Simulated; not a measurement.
**Collinear magnetic orders of GdSbPd**

A self-consistent run ends on one state, which hangs on the start. Several orders of GdSbPd are therefore started and their energies compared.

Calculated with an electronic-structure code; PBEsol with U = 6 eV on Gd f; plane-wave spin-polarised DFT, collinear, default PAW files, self-consistent single point.

## 1. Set-up

The structure is hexagonal, space group P6_3mc (No. 186). Conventional cell: a = 4.593 Å, b = 4.593 Å, c = 7.525 Å, α = 90.00°, β = 90.00°, γ = 120.00°. Nearest to Gd lie 3 Pd at 2.96 Å and 3 Sb at 3.15 Å. Sb has 4 Pd at 2.75 to 3.02 Å and 3 Gd at 3.15 Å nearest. Nearest to Pd lie 4 Sb at 2.75 to 3.02 Å and 3 Gd at 2.96 Å. Farther neighbours are not listed.

## 2. Order 1, typed as ferro ++

A self-consistent run from these starting moments shows which magnetic state they lead to.

All moments start parallel, the simplest order.

input.yaml

```yaml
crystal:
  lattice:
    - [4.5925769966, 0.0, 0.0]
    - [-2.2962884983, 3.9772883479, 0.0]
    - [0.0, 0.0, 7.52517552]
  atoms:
    - { symbol: Gd, position: [0.0, 0.0, 0.49776405], spin: 7.0 }
    - { symbol: Gd, position: [0.0, 0.0, 0.99776405], spin: 7.0 }
    - { symbol: Sb, position: [0.33333333, 0.66666667, 0.72429102] }
    - { symbol: Sb, position: [0.66666667, 0.33333333, 0.22429102] }
    - { symbol: Pd, position: [0.66666667, 0.33333333, 0.82272491] }
    - { symbol: Pd, position: [0.33333333, 0.66666667, 0.32272491] }
magnetization:
  spin_polarized: true
kpoints:
  mp_grid: { grid: [10, 10, 6] }
hamiltonian:
  xc: pbesol
  hubbard:
    sites: [{ species: Gd, l: f, u_eff: 6.0 }]
    projectors: ortho-atomic
scf:
  occupations: { method: fermi_dirac, width: 0.05 }
checkpoint:
  write: ground.run
  compress: false
  write_wavefunctions: false
  write_every: 100000
output:
  write_density: true
  write_potential: true
  elf: true
  volumetric_format: npy
```

On the command line:

```
> dft run input.yaml --threads 4 --pin off --max-ram 8192MiB --backend cpu --events-out ev --progress --plain --runs-dir out
```

Numbers of over 12 decimals in the logs are rounded to 6 here.

What it wrote:

```text
Engine: dft, aarch64-unknown-linux-gnu
Pseudopotentials: kind: paw
Pseudopotential: Gd, paw, valence charge 18, recommended cutoff 420 eV (normal), Gd.paw
Pseudopotential: Sb, paw, valence charge 15, recommended cutoff 420 eV (normal), Sb.paw
Pseudopotential: Pd, paw, valence charge 18, recommended cutoff 420 eV (normal), Pd.paw
Functional definition: PBEsol
  exchange = pbesol_x
  correlation = pbesol_c
Crystal: 6 atoms, lattice volume = 137.455 Å³
Basis set: ecut = 420 eV, 2731 PW (Γ)
Bands: 70, of which v1, the nominal top of the filled ones, is band 51 counted from 1 (50 counted from 0)
Symmetry: 12 space group operations
Space group: P63mc (ITA 186), of the structure as read, at distance tolerance 5.2e-5 Å
Magnetic group: BNS 186.203 (UNI 1433), of the structure as read, at distance tolerance 5.2e-5 Å
k-points: 56 of 600 (time reversal used)
Non-local potential: Gd, projectors of the file, l = 0: 3, l = 1: 2, l = 2: 2, l = 3: 3
Non-local potential: Sb, projectors of the file, l = 0: 2, l = 1: 2, l = 2: 2, l = 3: 2
Non-local potential: Pd, projectors of the file, l = 0: 2, l = 1: 2, l = 2: 2, l = 3: 1
PAW form: soft (Blöchl's): semilocal exchange-correlation on the pseudo side does not see the compensation charge
PAW frozen core: Gd, regenerated for the run's functional, and the local potential with it (the file was generated under x = pbe(κ = 0.804, μ = 0.219515), c = pbe(β = 0.066725))
PAW frozen core: Sb, regenerated for the run's functional, and the local potential with it (the file was generated under x = pbe(κ = 0.804, μ = 0.219515), c = pbe(β = 0.066725))
PAW frozen core: Pd, regenerated for the run's functional, and the local potential with it (the file was generated under x = pbe(κ = 0.804, μ = 0.219515), c = pbe(β = 0.066725))
PAW one-centre angular grid: Gd, 590 points (default); XC on 64 Gauss nodes
PAW one-centre angular grid: Sb, 590 points (default); XC on 64 Gauss nodes
PAW one-centre angular grid: Pd, 590 points (default); XC on 64 Gauss nodes
Initial density: superposition of atomic densities (chi_scale 0.1, normalization cell, long waves kept (reshape's long-wave potential 0.00 eV rms))
Starting moments: Σ|m| = 14 μB on 2 of 6 sites
Initial wavefunctions: pseudopotential atomic-orbital guess
Functional: x = pbesol(κ = 0.804, μ = 0.123457), c = pbesol(β = 0.046)
SCF iter   1: F=—  HF=-45125.894714 eV  |F-HF|=—  |Δ(HF+E_count)|=         —  Δρ=2.08e-1 (↑2.08e-1 ↓1.91e-1)  dr2=4.28e2  dr2_m=2.81e-1  M=14.317 μB ∫|m|=15.397 μB  β_m=0.30  ethr=3.10e-3  ⟨swp⟩=6.0  Hψ=27832  notcnv=0  defer=5
Mixer restart at iter 1: flushing history
preconditioner: auto → Kerker (q_TF=auto, 2.596 Å⁻¹)  [metal: Δε(μ)=0.009 eV  Ē_g=7.071 eV  σ=0.050 eV  W_gap=0.05  n_scr=36 (ndim 8)  ℏωp=22.4 eV  f_vac=0.000  D(μ)=8.05/eV (n_scr^D=84)]
spin=Collinear: Kerker preconditioning applied to the charge; magnetization (m = ρ↑ − ρ↓) channel mixes plain (no charge-response kernel on spin).
SCF iter   2: F=—  HF=-45089.510479 eV  |F-HF|=—  |Δ(HF+E_count)|=    3.64e1  Δρ=3.78e-2 (↑2.94e-2 ↓3.78e-2)  dr2=2.74e0  dr2_m=3.31e-1  M=13.988 μB ∫|m|=14.350 μB  β_m=0.29  ethr=3.10e-3  ⟨swp⟩=4.0  Hψ=21432  notcnv=0  defer=277
SCF iter   3: F=—  HF=-45089.947603 eV  |F-HF|=—  |Δ(HF+E_count)|=   4.37e-1  Δρ=2.61e-2 (↑1.89e-2 ↓2.61e-2)  dr2=8.05e-1  dr2_m=2.73e-1  M=14.014 μB ∫|m|=14.425 μB  β_m=0.64  ethr=2.69e-3  ⟨swp⟩=2.5  Hψ=12318  notcnv=0  defer=345
SCF iter   4: F=—  HF=-45091.491222 eV  |F-HF|=—  |Δ(HF+E_count)|=    1.54e0  Δρ=9.48e-3 (↑4.23e-3 ↓9.48e-3)  dr2=2.15e-1  dr2_m=1.82e-2  M=14.080 μB ∫|m|=14.596 μB  β_m=0.68  ethr=7.89e-4  ⟨swp⟩=2.5  Hψ=16633  notcnv=0  defer=349
SCF iter   5: F=—  HF=-45091.616937 eV  |F-HF|=—  |Δ(HF+E_count)|=   1.26e-1  Δρ=1.43e-3 (↑1.43e-3 ↓1.25e-3)  dr2=1.18e-2  dr2_m=1.89e-4  M=14.090 μB ∫|m|=14.627 μB  β_m=0.68  ethr=2.11e-4  ⟨swp⟩=3.1  Hψ=16154  notcnv=0  defer=363
SCF iter   6: F=—  HF=-45091.604200 eV  |F-HF|=—  |Δ(HF+E_count)|=   1.27e-2  Δρ=8.34e-4 (↑8.34e-4 ↓5.44e-4)  dr2=3.39e-3  dr2_m=1.34e-4  M=14.089 μB ∫|m|=14.625 μB  β_m=0.78  ethr=1.16e-5  ⟨swp⟩=2.5  Hψ=14137  notcnv=0  defer=403
SCF iter   7: F=—  HF=-45091.605263 eV  |F-HF|=—  |Δ(HF+E_count)|=   1.06e-3  Δρ=3.15e-4 (↑3.15e-4 ↓3.09e-4)  dr2=1.10e-3  dr2_m=6.45e-6  M=14.089 μB ∫|m|=14.625 μB  β_m=0.89  ethr=3.33e-6  ⟨swp⟩=2.0  Hψ=12968  notcnv=0  defer=404
SCF iter   8: F=—  HF=-45091.605115 eV  |F-HF|=—  |Δ(HF+E_count)|=   1.48e-4  Δρ=2.09e-4 (↑1.30e-4 ↓2.09e-4)  dr2=2.99e-4  dr2_m=5.14e-6  M=14.089 μB ∫|m|=14.625 μB  β_m=0.91  ethr=1.08e-6  ⟨swp⟩=2.1  Hψ=12449  notcnv=0  defer=403
SCF iter   9: F=—  HF=-45091.605101 eV  |F-HF|=—  |Δ(HF+E_count)|=   1.43e-5  Δρ=7.55e-5 (↑7.29e-5 ↓7.55e-5)  dr2=7.71e-5  dr2_m=3.25e-7  M=14.089 μB ∫|m|=14.624 μB  β_m=0.96  ethr=2.93e-7  ⟨swp⟩=1.6  Hψ=10689  notcnv=0  defer=403
SCF iter  10: F=—  HF=-45091.605085 eV  |F-HF|=—  |Δ(HF+E_count)|=   1.54e-5  Δρ=1.89e-5 (↑1.15e-5 ↓1.89e-5)  dr2=7.19e-7  dr2_m=5.98e-8  M=14.089 μB ∫|m|=14.623 μB  β_m=0.91  ethr=7.56e-8  ⟨swp⟩=2.4  Hψ=11483  notcnv=0  defer=403
SCF iter  11: F=—  HF=-45091.605085 eV  |F-HF|=—  |Δ(HF+E_count)|=   1.41e-7  Δρ=5.75e-6 (↑5.27e-6 ↓5.75e-6)  dr2=2.58e-7  dr2_m=5.38e-10  M=14.089 μB ∫|m|=14.623 μB  β_m=0.96  ethr=7.05e-10  ⟨swp⟩=2.0  Hψ=13136  notcnv=0  defer=403
SCF iter  12: F=-45091.605085 eV  HF=-45091.605085 eV  |F-HF|=6.23e-8  |Δ(HF+E_count)|=   1.04e-8  Δρ=3.55e-6 (↑3.55e-6 ↓3.26e-6)  dr2=7.47e-8  dr2_m=6.08e-11  M=14.089 μB ∫|m|=14.623 μB  ethr=9.80e-11  ⟨swp⟩=10.7  Hψ=27794  notcnv=0
SCF 1 converged in 12 iterations: F = -45091.605085 eV  dr2 = 7.47e-8
  greatest PAW one-centre occupation: 0.999 electrons in one spin orbital (limit 2), on the Pd atom at site 5 (counted from 0), in its partial waves of l = 0
SCF converged after 12 iterations
Magnetization: 14.0888 μB (58.0444 up, 43.9556 down)
Absolute magnetization: 14.6246 μB (∫|ρ↑−ρ↓|, with the PAW one-centre terms)
Spin contamination: 0.0481 ħ² per cell (⟨S²⟩ above its minimum at these occupations)
Per-site moments (μB) at R_I (Å): [(7.055690, 1.221279), (7.055690, 1.221279), (-0.045990, 1.135632), (-0.045990, 1.135632), (-0.058968, 1.135632), (-0.058968, 1.135632)]
Free energy (F): -45091.605085 eV
Harris-Foulkes:  -45091.605085 eV  (|F-HF|=6.23e-8)
Internal energy: -45091.596944 eV  (E = F + TS)
E sigma→0 (E₀):  -45091.601014 eV
Entropy (-TS):   -0.008142 eV (-1.357 meV/atom)
Fermi energy:    15.002993 eV
--- Per-component energies (eV) ---
  E_band       = -689.470636
  E_kinetic    = 2259.304023
  E_local      = -11173.193190  (includes V_loc(G=0)·N_el)
  E_nonlocal   = 1745.453995
  E_hartree    = 4756.364982
  E_xc         = -1078.834988
  E_vxc        = -1127.413731  (∫ρ·V_xc dr)
  E_hubbard    = 0.216616  (on-site DFT+U / exact-exchange correction)
  E_vhub       = -41.708452  (the Hubbard potential's part of the band-sum identity)
  E_paw        = -29064.798287  (= ΣΔE_a)
  E_vpaw       = -1864.616106  (= ΣTr[D̂ρ^β])
  E_aug_tail   = 0.000376  (compensation charges beyond the density's cutoff)
  E_ewald      = -12538.701574
  E_core_change = 2.591104  (= ΣΔE_core)
  E_smearing   = -0.008142  (= −TS)
  E_closure    = 0.000000  (closes the sum)
  Σ components = -45091.605085   (vs F -45091.605085, Δ=0.00e0)
--- Band table (eV; the first three rows and the last of 112) ---
  k-point 0 ↑: bands = [... 47 lower, 11.0423, 11.5365, 11.5365, 11.9847, 11.9847, 12.4613, 13.6585, 13.6585, ... 15 higher]
  k-point 1 ↑: bands = [... 47 lower, 10.9751, 11.5473, 11.5473, 11.9273, 11.9273, 12.5869, 13.7802, 13.7802, ... 15 higher]
  k-point 2 ↑: bands = [... 47 lower, 10.7802, 11.5898, 11.5898, 11.8015, 11.8015, 12.9488, 14.0921, 14.0921, ... 15 higher]
  k-point 55 ↓: bands = [... 47 lower, 17.2745, 17.4487, 17.4487, 17.6521, 17.6521, 17.6688, 17.6688, 17.6965, ... 15 higher]
Occupation matrices written to <dir>
```

Run time: 58 s. Hardware: 4 threads of Arm Neoverse V1, shared host; peak memory 1.2 GiB.

Site moment by atom:

```csv
atom,site moment (μB)
Gd1,7.06
Gd2,7.06
Sb3,-0.05
Sb4,-0.05
Pd5,-0.06
Pd6,-0.06
```

The run ends ferromagnetic, with moments up to 7.06 μB.

Spin density in the ac plane at fractional y = 0.333, with atoms of Sb and Pd within 0.2 Å of it.

Ten even steps from '_' (-4.04 × 1e-2 e/Å³) to '@' (1.56 × 1e-2 e/Å³), each cell a mean:
```
%%@@@@@@%%%%####******####%%
%%%%%%%%%%####**++++++**####
##############++--::::++**##
############**==..____==**##
**######******++::....==****
****####********======++****
############**************##
################******######
####%%######################
%%%%@@%%%%##################
%%@@@@@@%%%%################
%%@@@@@@%%%%################
%%%%@@%%%%####**********####
##%%%%%%####******++******##
############****++++++++****
##########******************
##########******************
##########******************
############**++******++****
##%%%%%%####****++++++++**##
%%%%@@%%%%####****++****####
%%@@@@@@%%%%####******######
```
Columns run along a (4.6 Å), rows up along c (7.5 Å). Atoms in or near the plane, at fractional coordinates: Sb at (0.67, 0.22), Pd at (0.67, 0.82).

Valence density in the ac plane at fractional y = 0.333, with atoms of Sb and Pd within 0.2 Å of it. It is the smooth field of the valence electrons, not physical close to the nuclei.

Values in e/Å³, 22 rows by 14 columns, each cell a mean:
```
 0  0  0  0  0  0  0  0  0  1  1  0  0  0
 0  0  0  0  0  0  0  1  2  3  3  1  0  0
 0  0  0  0  0  0  1  2  7 10  8  3  1  0
 0  0  0  0  0  0  1  4 10 13 12  5  1  0
 0  0  0  0  0  0  1  3  8 11  9  4  1  0
 0  0  0  0  0  0  0  1  3  5  4  1  0  0
 0  0  0  0  0  0  0  0  1  1  1  0  0  0
 0  0  0  0  0  0  0  0  0  0  0  0  0  0
 0  0  0  0  0  0  0  0  0  0  0  0  0  0
 0  0  0  0  0  0  0  0  0  0  0  0  0  0
 0  0  0  0  0  0  0  0  0  0  0  0  0  0
 0  0  0  0  0  0  0  0  0  0  0  0  0  0
 0  0  0  0  0  0  0  0  0  0  0  0  0  0
 0  0  0  0  0  0  0  0  0  0  0  0  0  0
 0  0  0  0  0  0  0  0  1  1  1  1  0  0
 0  0  0  0  0  0  0  1  4  8  5  2  1  0
 0  0  0  0  0  0  1  2  9 18 12  3  1  0
 0  0  0  0  0  0  1  2  7 14 10  2  1  0
 0  0  0  0  0  0  0  1  2  3  3  1  0  0
 0  0  0  0  0  0  0  0  1  1  1  0  0  0
 0  0  0  0  0  0  0  0  0  0  0  0  0  0
 0  0  0  0  0  0  0  0  0  0  0  0  0  0
```
Columns run along a (4.6 Å), rows up along c (7.5 Å). Atoms in or near the plane, at fractional coordinates: Sb at (0.67, 0.22), Pd at (0.67, 0.82).

ELF in the ac plane at fractional y = 0.333, with atoms of Sb and Pd within 0.2 Å of it. It is the smooth field of the valence electrons, not physical close to the nuclei.

Values, 22 rows by 14 columns, each cell a mean:
```
0.11 0.09 0.09 0.08 0.10 0.18 0.26 0.23 0.22 0.23 0.23 0.23 0.25 0.21
0.18 0.12 0.10 0.11 0.16 0.25 0.27 0.31 0.42 0.47 0.45 0.34 0.27 0.26
0.28 0.24 0.21 0.23 0.27 0.29 0.29 0.43 0.51 0.48 0.50 0.47 0.32 0.27
0.36 0.42 0.43 0.43 0.39 0.29 0.30 0.48 0.46 0.30 0.40 0.51 0.34 0.26
0.42 0.52 0.53 0.53 0.46 0.30 0.26 0.44 0.51 0.43 0.48 0.49 0.29 0.25
0.46 0.54 0.54 0.54 0.49 0.34 0.23 0.32 0.47 0.51 0.49 0.37 0.23 0.28
0.47 0.52 0.52 0.52 0.49 0.38 0.25 0.24 0.31 0.36 0.33 0.25 0.24 0.32
0.38 0.41 0.41 0.41 0.39 0.34 0.26 0.24 0.25 0.27 0.26 0.24 0.25 0.30
0.21 0.22 0.22 0.22 0.22 0.20 0.19 0.18 0.19 0.20 0.19 0.18 0.18 0.19
0.12 0.13 0.14 0.13 0.12 0.11 0.11 0.10 0.10 0.11 0.10 0.10 0.10 0.11
0.10 0.12 0.13 0.12 0.10 0.09 0.09 0.09 0.09 0.09 0.09 0.09 0.08 0.09
0.13 0.14 0.15 0.14 0.13 0.13 0.16 0.19 0.22 0.23 0.22 0.20 0.16 0.13
0.20 0.20 0.21 0.20 0.20 0.23 0.31 0.39 0.42 0.43 0.43 0.40 0.33 0.24
0.28 0.27 0.27 0.27 0.27 0.34 0.46 0.49 0.43 0.40 0.42 0.47 0.47 0.37
0.32 0.29 0.29 0.29 0.31 0.42 0.49 0.40 0.32 0.28 0.30 0.37 0.47 0.46
0.35 0.28 0.28 0.28 0.33 0.46 0.43 0.30 0.12 0.05 0.09 0.26 0.40 0.48
0.39 0.30 0.27 0.29 0.36 0.48 0.39 0.23 0.03 0.00 0.01 0.17 0.36 0.48
0.41 0.29 0.26 0.28 0.37 0.50 0.41 0.26 0.05 0.01 0.03 0.20 0.37 0.50
0.32 0.20 0.16 0.19 0.29 0.46 0.46 0.35 0.22 0.14 0.19 0.32 0.43 0.49
0.18 0.10 0.08 0.09 0.15 0.32 0.49 0.47 0.39 0.36 0.37 0.44 0.50 0.39
0.10 0.08 0.09 0.08 0.08 0.19 0.39 0.49 0.48 0.46 0.47 0.49 0.42 0.25
0.09 0.09 0.11 0.09 0.08 0.14 0.28 0.32 0.30 0.29 0.29 0.32 0.29 0.18
```
Columns run along a (4.6 Å), rows up along c (7.5 Å). Atoms in or near the plane, at fractional coordinates: Sb at (0.67, 0.22), Pd at (0.67, 0.82).

## 3. Order 2, typed as antiferro +−

Now an order with opposed moments, at the same cutoff and smearing.

input.yaml, as its differences from that of step 2:

```diff
@@ -7,3 +7,3 @@
     - { symbol: Gd, position: [0.0, 0.0, 0.49776405], spin: 7.0 }
-    - { symbol: Gd, position: [0.0, 0.0, 0.99776405], spin: 7.0 }
+    - { symbol: Gd, position: [0.0, 0.0, 0.99776405], spin: -7.0 }
     - { symbol: Sb, position: [0.33333333, 0.66666667, 0.72429102] }
@@ -28,6 +28 @@
   write_every: 100000
-output:
-  write_density: true
-  write_potential: true
-  elf: true
-  volumetric_format: npy
```

What it wrote:

```text
[...]
Crystal: 6 atoms, lattice volume = 137.455 Å³
Basis set: ecut = 420 eV, 2731 PW (Γ)
Bands: 70, of which v1, the nominal top of the filled ones, is band 51 counted from 1 (50 counted from 0)
Symmetry: 6 space group operations
[...]
k-points: 72 of 600 (time reversal used)
[...]
Starting moments: Σ|m| = 14 μB on 2 of 6 sites
Starting magnetic order: altermagnet, g-wave, bulk spin-momentum locking; spin-degenerate planes through Γ normal to [0 0 1], [1 -1 0], [1 2 0], [2 1 0] of the run's lattice
[...]
SCF iter   1: F=—  HF=-45125.854808 eV  |F-HF|=—  |Δ(HF+E_count)|=         —  Δρ=1.99e-1 (↑1.99e-1 ↓1.99e-1)  dr2=4.26e2  dr2_m=2.51e-1  M=-0.000 μB ∫|m|=15.208 μB  β_m=0.30  ethr=3.10e-3  ⟨swp⟩=6.0  Hψ=35900  notcnv=0  defer=77
[...]
SCF iter  13: F=-45091.611456 eV  HF=-45091.611456 eV  |F-HF|=7.98e-9  |Δ(HF+E_count)|=   2.02e-8  Δρ=1.44e-6 (↑1.44e-6 ↓1.43e-6)  dr2=1.56e-8  dr2_m=6.23e-11  M=-0.000 μB ∫|m|=14.551 μB  ethr=9.80e-11  ⟨swp⟩=2.0  Hψ=29032  notcnv=0
SCF 1 converged in 13 iterations: F = -45091.611456 eV  dr2 = 1.56e-8
[...]
SCF converged after 13 iterations
Magnetization: -0.0000 μB (51.0000 up, 51.0000 down)
Absolute magnetization: 14.5552 μB (∫|ρ↑−ρ↓|, with the PAW one-centre terms)
[...]
Per-site moments (μB) at R_I (Å): [(7.069693, 1.221279), (-7.069694, 1.221279), (-0.000227244, 1.135632), (0.000227254, 1.135632), (0.013656, 1.135632), (-0.013656, 1.135632)]
Free energy (F): -45091.611456 eV
[...]
Internal energy: -45091.605481 eV  (E = F + TS)
E sigma→0 (E₀):  -45091.608468 eV
Entropy (-TS):   -0.005975 eV (-0.996 meV/atom)
Fermi energy:    15.053541 eV
[...]
Occupation matrices written to <dir>
```

The job ended after 67 s (4 threads; peak memory 1.4 GiB; 4.4 min of CPU time).

Site moment by atom:

```csv
atom,site moment (μB)
Gd1,7.07
Gd2,-7.07
Sb3,0.00
Sb4,0.00
Pd5,0.01
Pd6,-0.01
```

The run ends antiferromagnetic, with moments up to 7.07 μB, 1.06 meV an atom below the first run in free energy.

## 4. Run 3 (antiferro q=(0,1/2,0) +−−+)

Wavevectors q are in fractions of the reciprocal vectors of the first cell as typed.

The cell is doubled to 12 atoms to hold this order.

input.yaml, the sections that differ from step 3:

```yaml
crystal:
  lattice:
    - [4.5925769966, 0.0, 0.0]
    - [-4.5925769966, 7.9545766958, 0.0]
    - [0.0, 0.0, 7.52517552]
  atoms:
    - { symbol: Gd, position: [0.0, 0.0, 0.49776405], spin: 7.0 }
    - { symbol: Gd, position: [0.0, 0.5, 0.49776405], spin: -7.0 }
    - { symbol: Gd, position: [0.0, 0.0, 0.99776405], spin: -7.0 }
    - { symbol: Gd, position: [0.0, 0.5, 0.99776405], spin: 7.0 }
    - { symbol: Sb, position: [0.33333333, 0.333333335, 0.72429102] }
    - { symbol: Sb, position: [0.33333333, 0.833333335, 0.72429102] }
    - { symbol: Sb, position: [0.66666667, 0.166666665, 0.22429102] }
    - { symbol: Sb, position: [0.66666667, 0.666666665, 0.22429102] }
    - { symbol: Pd, position: [0.66666667, 0.166666665, 0.82272491] }
    - { symbol: Pd, position: [0.66666667, 0.666666665, 0.82272491] }
    - { symbol: Pd, position: [0.33333333, 0.333333335, 0.32272491] }
    - { symbol: Pd, position: [0.33333333, 0.833333335, 0.32272491] }
kpoints:
  mp_grid: { grid: [10, 5, 6] }
# magnetization, hamiltonian, scf, checkpoint: as in step 3
```

What it wrote:

```text
Engine: dft, aarch64-unknown-linux-gnu
Pseudopotentials: kind: paw
Pseudopotential: Gd, paw, valence charge 18, recommended cutoff 420 eV (normal), Gd.paw
Pseudopotential: Sb, paw, valence charge 15, recommended cutoff 420 eV (normal), Sb.paw
Pseudopotential: Pd, paw, valence charge 18, recommended cutoff 420 eV (normal), Pd.paw
Functional definition: PBEsol
  exchange = pbesol_x
  correlation = pbesol_c
Crystal: 12 atoms, lattice volume = 274.910 Å³
Basis set: ecut = 420 eV, 5429 PW (Γ)
[...]
SCF iter  10: F=—  HF=-90183.220027 eV  |F-HF|=—  |Δ(HF+E_count)|=   3.48e-4  Δρ=4.76e-5 (↑4.75e-5 ↓4.76e-5)  dr2=4.21e-5  dr2_m=3.63e-7  M=0.000 μB ∫|m|=29.038 μB  β_m=0.93  ethr=9.52e-7  ⟨swp⟩=2.0  Hψ=24451  notcnv=0
SCF iter  11: F=—  HF=-90183.220018 eV  |F-HF|=—  |Δ(HF+E_count)|=   9.22e-6  Δρ=9.22e-6 (↑9.22e-6 ↓9.11e-6)  dr2=1.22e-6  dr2_m=1.59e-8  M=-0.000 μB ∫|m|=29.038 μB  β_m=0.97  ethr=2.06e-8  ⟨swp⟩=2.1  Hψ=27072  notcnv=0
Initial density: handed on by an earlier stage of this run
```

The job ended after 6.5 min (4 threads; peak memory 4.7 GiB).

Residual by cycle:

cycle, log10 residual and a bar from the least value:
```
        1        3.0 ##############################
        2        1.3 ########################
        3        0.6 ######################
        4        0.2 ####################
        5       -0.5 ##################
        6       -1.0 #################
        7       -1.4 ###############
        8       -2.1 #############
        9       -2.7 ###########
       10       -4.4 #####
       11       -5.9
```

The run was cut off at its time limit.

After 11 cycles the residual stands at 1.2e-6.

[end of part 1 of 2]

[Logs and program files are shortened in this print: banners, set-up blocks, solver, clock and traceback lines can be left out without a mark of their own.]

[Logs are printed without paths, hosts, clocks, repeated set-up lines and the standing remarks that a program may print on its own settings, such as how far it seeks lower states.]

[Hosts, paths, dates, database ids (printed as entryN), source tags and the programs' standing remarks are cut or masked in the printed files.]

[Where a cell is said to come from a database of computed structures, the database is the Materials Project.]
